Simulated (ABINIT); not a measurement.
# A GW chain in ABINIT: Te2W (P6_3/mmc), part 2 of 2

Wanted: ground state, empty states, screening and self-energy for Te2W (P6_3/mmc).

ABINIT 10.8.3; PBEsol and many-body steps on it, plane waves. Known limits of the many-body steps: not at the basis limit; mesh may overstate the screening; no spin-orbit coupling; coarse k mesh.

So far. Step 2 (Ground state): The gap is direct, at (0.333, 0.333, 0.000). Step 3 (Empty states on the mesh, 3×3×1 mesh, 169 bands): On this mesh the gap is 0.940 eV.

**4. Screening, 3×3×1 mesh, 155 bands, screening to 87.1 eV**

The RPA dielectric matrix is built and inverted for each q.

This step: RPA screening on PBEsol, plane waves, norm-conserving pseudopotentials.

Contents of run.abi:

```
acell 3*1.0 Angstrom
rprim 
  3.561546647824 -0.000000000006 0.000000000000
  -1.780773323907 3.084389873782 0.000000000000
  0.000000000000 0.000000000000 14.847225700000
ntypat 2
znucl 52 74
natom 6
typat 1 1 1 1 2 2
xred 
  0.333333333333 0.666666666667 0.870815100000
  0.666666666667 0.333333333333 0.129184900000
  0.666666666667 0.333333333333 0.370815100000
  0.333333333333 0.666666666667 0.629184900000
  0.333333333333 0.666666666667 0.250000000000
  0.666666666667 0.333333333333 0.750000000000
pp_dirpath "pseudos"
pseudos "Te.upf, W.upf"
ecut 58
ngkpt 3 3 1
nshiftk 1
shiftk 0 0 0
kptopt 1
chksymbreak 0
istwfk *1
occopt 1
irdwfk 1
optdriver 3
nband 155
ecuteps 3.2
inclvkb 2
awtr 1
symchi 1
indata_prefix "in"
outdata_prefix "out"
tmpdata_prefix "tmp"
```

Started as:

```
> OMP_NUM_THREADS=1 mpirun -n 4 abinit run.abi > log
```

Numbers of over 12 decimals in the logs are rounded to 6 here.

The program printed:

```text
.Version 10.8.3 of ABINIT. v10.8.2 released Aug 2026.

 Symmetries : space group P6_3/m m c (#194); Bravais hP (primitive hexag.)
[... echo of the input left out ...]
== DATASET  1 ==================================================================
-   mpi_nproc: 4, omp_nthreads: 1 (-1 if OMP is not activated)

--- !DatasetInfo
iteration_state: {dtset: 1, }
dimensions: {natom: 6, nkpt: 3, mband: 155, nsppol: 1, nspinor: 1, nspden: 1, mpw: 23257, }
cutoff_energies: {ecut:  58.0, pawecutdg:  -1.0, }
electrons: {nelect:   1.24000000E+02, charge:   0.00000000E+00, occopt:   1.00000000E+00, tsmear:   1.00000000E-02, }

 SCREENING: Calculation of the susceptibility and dielectric matrices

 Based on a program developped by R.W. Godby, V. Olevano, G. Onida, and L. Reining.
 Incorporated in ABINIT by V. Olevano, G.-M. Rignanese, and M. Torrent.
.Using double precision arithmetic ; gwpc =  8

[... cell and pseudopotentials left out ...]
--------------------------------------------------------------------------------

 ==== K-mesh for the wavefunctions ====
 Number of points in the irreducible wedge :     3
[... list of points left out ...]
 Together with 24 symmetry operations and time-reversal symmetry
 yields     9 points in the full Brillouin Zone.

 ==== Q-mesh for the screening function ====
 Number of points in the irreducible wedge :     3
[... list of points left out ...]
 Together with 24 symmetry operations and time-reversal symmetry
 yields     9 points in the full Brillouin Zone.

 setmesh: FFT mesh size selected  =    25x   25x  120
          total number of points  =        75000

 vcoul_init : cutoff-mode = AUXILIARY_FUNCTION
 q-points for optical limit:   1
     1)      0.000010    0.000020    0.000030

- screening: taking advantage of time-reversal symmetry
- Maximum band index for partially occupied states nbvw = 62
- Remaining bands to be divided among processors   nbcw = 93
- Number of bands treated by each node ~23

 Number of electrons calculated from density =  124.0000; Expected =  124.0000
 average of density, n =  0.112661
 r_s =    1.2844
 omega_plasma =   32.3774 [eV]

 calculating chi0 at frequencies [eV] :
  1    0.000000E+00    0.000000E+00
  2    0.000000E+00    3.237737E+01

--------------------------------------------------------------------------------
  q-point number  1        q = ( 0.000000, 0.000000, 0.000000) [r.l.u.]
--------------------------------------------------------------------------------
[... chi0 elements left out ...]
 For q-point:  0.000010 0.000020 0.000030
  dielectric constant =  27.8392
  dielectric constant without local fields =  32.0085

  Average fulfillment of the sum rule on Im[epsilon] for q-point    1 :     44.51  [%]
[... wings left out ...]
  q-point number  2        q = ( 0.333333, 0.000000, 0.000000) [r.l.u.]
--------------------------------------------------------------------------------
[... chi0 elements left out ...]
  Average fulfillment of the sum rule on Im[epsilon] for q-point    2 :     40.73  [%]

 [... 1 further q-points ...]
```

The job ended after 2.4 min (4 MPI ranks of Arm Neoverse V1, shared host; peak memory 3.1 GiB; 9.8 min of CPU time).

This step gave:

- ε∞ with local fields, on this mesh, along the program's q direction: 27.84
- the same without local fields: 32.01
- plasma frequency: 32.38 eV
- plane waves in the screening matrix: 305

Local fields lower ε∞ by 13 %. On a Γ-centred mesh this coarse the value itself is usually too large, while a short band sum pulls it down.

**5. Self-energy, 3×3×1 mesh, 155 bands, screening to 87.1 eV**

The self-energy is evaluated for the states that the input lists, and the levels follow from it, in one-shot runs by the linearised quasiparticle equation.

This step: G0W0 on PBEsol, plane waves, norm-conserving pseudopotentials.

Edit run.abi of step 4 so:

```diff
@@ -27,8 +27,17 @@
 irdwfk 1
-optdriver 3
+optdriver 4
 nband 155
+gwcalctyp 0
+ecutsigx 58
+symsigma 1
+nkptgw 2
+kptgw 
+  0.3333333333 0.3333333333 0.0000000000
+  0.0000000000 0.0000000000 0.0000000000
+bdgw 
+  61 64
+  61 64
 ecuteps 3.2
-inclvkb 2
-awtr 1
-symchi 1
+irdscr 1
+ppmodel 1
 indata_prefix "in"
```

The program printed:

```text
.Version 10.8.3 of ABINIT. v10.8.2 released Aug 2026.

 Symmetries : space group P6_3/m m c (#194); Bravais hP (primitive hexag.)
[... echo of the input left out ...]
== DATASET  1 ==================================================================
-   mpi_nproc: 4, omp_nthreads: 1 (-1 if OMP is not activated)

--- !DatasetInfo
iteration_state: {dtset: 1, }
dimensions: {natom: 6, nkpt: 3, mband: 155, nsppol: 1, nspinor: 1, nspden: 1, mpw: 23257, }
cutoff_energies: {ecut:  58.0, pawecutdg:  -1.0, }
electrons: {nelect:   1.24000000E+02, charge:   0.00000000E+00, occopt:   1.00000000E+00, tsmear:   1.00000000E-02, }

 SIGMA: Calculation of the GW corrections

 Based on a program developped by R.W. Godby, V. Olevano, G. Onida, and L. Reining.
 Incorporated in ABINIT by V. Olevano, G.-M. Rignanese, and M. Torrent.
.Using double precision arithmetic ; gwpc =  8

[... cell and pseudopotentials left out ...]
--------------------------------------------------------------------------------

 ==== K-mesh for the wavefunctions ====
 Number of points in the irreducible wedge :     3
[... list of points left out ...]
 Together with 24 symmetry operations and time-reversal symmetry
 yields     9 points in the full Brillouin Zone.

 ==== Q-mesh for screening function ====
 Number of points in the irreducible wedge :     3
[... list of points left out ...]
 Together with 24 symmetry operations and time-reversal symmetry
 yields     9 points in the full Brillouin Zone.

 vcoul_init : cutoff-mode = AUXILIARY_FUNCTION
 q-points for optical limit:   1
     1)      0.000010    0.000020    0.000030
 setmesh: FFT mesh size selected  =    40x   40x  200
          total number of points  =       320000

 Number of electrons calculated from density =  124.0000; Expected =  124.0000
 average of density, n =  0.112661
 r_s =    1.2844
 omega_plasma =   32.3774 [eV]

 === KS Band Gaps ===
  >>>> For spin  1
   Minimum direct gap =   0.9403 [eV], located at k-point      :   0.3333  0.3333  0.0000
   Fundamental gap    =   0.9403 [eV], Top of valence bands at :   0.3333  0.3333  0.0000
                                       Bottom of conduction at :   0.3333  0.3333  0.0000
 SIGMA fundamental parameters:
 PLASMON POLE MODEL  1
 number of plane-waves for SigmaX                23257
 number of plane-waves for SigmaC and W            305
 number of plane-waves for wavefunctions         23257
 number of bands                                   155
 number of independent spin polarizations            1
 number of spinorial components                      1
 number of k-points in IBZ                           3
 number of q-points in IBZ                           3
 number of symmetry operations                      24
 number of k-points in BZ                            9
 number of q-points in BZ                            9
 number of frequencies for dSigma/dE                 9
 frequency step for dSigma/dE [eV]                0.25
 number of omega for Sigma on real axis              0
 max omega for Sigma on real axis  [eV]           0.00
 zcut for avoiding poles [eV]                     0.10

 EPSILON^-1 parameters (SCR file):
 dimension of the eps^-1 matrix on file            305
 dimension of the eps^-1 matrix used               305
 number of plane-waves for wavefunctions         23257
 number of bands                                   155
 number of q-points in IBZ                           3
 number of frequencies                               2
 number of real frequencies                          1
 number of imag frequencies                          1

 matrix elements of self-energy operator (all in [eV])

 Perturbative Calculation

--- !SelfEnergy_ee
iteration_state: {dtset: 1, }
kpoint     : [   0.333,    0.333,    0.000, ]
spin       : 1
KS_gap     :    0.940
QP_gap     :    1.441
Delta_QP_KS:    0.500
data: !SigmaeeData |
     Band     E0 <VxcDFT>   SigX SigC(E0)      Z dSigC/dE  Sig(E)    E-E0       E
       61   8.949 -14.529 -15.380   1.465   0.780  -0.281 -14.050   0.479   9.428
       62   9.105 -15.066 -15.835   1.469   0.779  -0.283 -14.521   0.545   9.650
       63  10.045 -15.600 -10.654  -3.598   0.776  -0.289 -14.554   1.046  11.091
       64  10.045 -15.600 -10.654  -3.598   0.776  -0.289 -14.554   1.046  11.091

--- !SelfEnergy_ee
iteration_state: {dtset: 1, }
kpoint     : [   0.000,    0.000,    0.000, ]
spin       : 1
KS_gap     :    3.037
QP_gap     :    3.388
Delta_QP_KS:    0.351
data: !SigmaeeData |
     Band     E0 <VxcDFT>   SigX SigC(E0)      Z dSigC/dE  Sig(E)    E-E0       E
       61   8.256 -13.941 -14.741   1.306   0.782  -0.278 -13.545   0.396   8.652
       62   9.026 -15.250 -15.613   1.107   0.782  -0.278 -14.667   0.583   9.609
       63  12.063 -14.799 -10.361  -3.265   0.796  -0.256 -13.865   0.934  12.997
       64  12.063 -14.799 -10.361  -3.265   0.796  -0.256 -13.865   0.934  12.997

== END DATASET(S) ==============================================================
================================================================================

 -outvars: echo values of variables after computation  --------
           etotal      0.0000000000E+00
            nband         155
             nkpt           3
          spgroup         194
 [... the other variables as echoed above ...]

 Calculation completed.
```

It took 17 s on 4 MPI ranks; peak memory 2.3 GiB.

Numbers from this step:

```
G0W0 gap on the points computed              : 1.441 eV
starting gap on the mesh                     : 0.9402 eV
k of the valence top                         : 0.3333, 0.3333, 0
k of the conduction bottom                   : 0.3333, 0.3333, 0
Z at the valence top                         : 0.779
Z at the conduction bottom                   : 0.776
least direct G0W0 gap on the computed points : 1.441 eV
```

The gap on the mesh goes from 0.94 eV to 1.44 eV, a correction of +0.50 eV.

Limits: finite bands, cutoff and mesh; no spin-orbit coupling; coarse k mesh. v1 is the top filled band, c1 the lowest empty one. Levels before and after the correction, in eV, zero at the valence-band top of each column:

|  | conduction bottom | valence top |
| --- | --- | --- |
| Kohn-Sham | 0.94 | 0.00 |
| G0W0 | 1.44 | 0.00 |

|  | level | energy (eV) |
| --- | --- | --- |
| Kohn-Sham | (0.333 0.333 0) v2 | -0.156 |
| Kohn-Sham | (0.333 0.333 0) v1 | 0.000 |
| Kohn-Sham | (0.333 0.333 0) c1-c2 | 0.940 |
| G0W0 | (0.333 0.333 0) v2 | -0.222 |
| G0W0 | (0.333 0.333 0) v1 | 0.000 |
| G0W0 | (0.333 0.333 0) c1-c2 | 1.441 |

**6. Where the time went**

Times are wall times on the hardware named with each run, good to a factor of about two.

| step | time | share | memory (GiB) |
| --- | --- | --- | --- |
| ground state | 3.6 min | 37 % | 0.9 |
| empty states on the mesh | 3.3 min | 34 % | 0.59 |
| screening | 2.4 min | 25 % | 3.1 |
| self-energy | 17 s | 3 % | 2.3 |

**7. What came out**

- PBEsol gap: 0.94 eV, direct
- G0W0 gap on the mesh: 1.44 eV
- GW settings: 3×3×1 mesh, 155 bands, screening to 87.1 eV, Godby-Needs plasmon pole
- known limits: not at the basis limit; mesh may overstate the screening; no spin-orbit coupling; coarse k mesh

In words: G0W0 moves the gap on the mesh from 0.94 eV to 1.44 eV (+0.50 eV), with Z of 0.78 and 0.78 at the edges. Local fields lower the RPA ε∞ on this mesh from 32.01 to 27.84; a Γ-centred mesh this coarse tends to raise both, most where the direct gap is narrow, while a short band sum lowers them. Only 2 of the mesh's irreducible points were corrected, so a valley elsewhere could overtake. Bands and cutoff are finite, so the gap is not at the basis limit. The miss can reach some tenths of an eV and take either sign; the mesh is an error of its own. In the G0W0 run levels were corrected at 2 k points alone, so a gap called «on the mesh» is the least over those, and an edge elsewhere would be missed. The 3×3×1 mesh is coarse for this cell, which bears on the long-range parts of exchange and screening. The RPA ε∞ on this mesh reaches over 25; with a narrow direct gap a coarse mesh can overstate it, and the correction is then too small. The many-body steps are scalar-relativistic: spin-orbit coupling is not in them.

[Paths, hosts, dates, memory and timing lines, banners, echoed tables and standing remarks are left out of the program output.]

[Logs are printed without paths, hosts, clocks, repeated set-up lines and the standing remarks that a program may print on its own settings, such as how far it seeks lower states.]

[Runs of the session that timed out or met a known fault of the program may be left out.]

[Hosts, paths, dates, database ids (printed as entryN), source tags and the programs' standing remarks are cut or masked in the printed files.]

[G0W0 gaps are taken among the corrected bands and points alone; a level outside them can change the order at an edge.]

[Where the unnamed code stands beside ABINIT at settings called matched, ABINIT's density can come from a denser mesh and the files from another edition; pairs whose starting gaps differed by over 0.03 eV were left out, so agreement reads better than it is.]
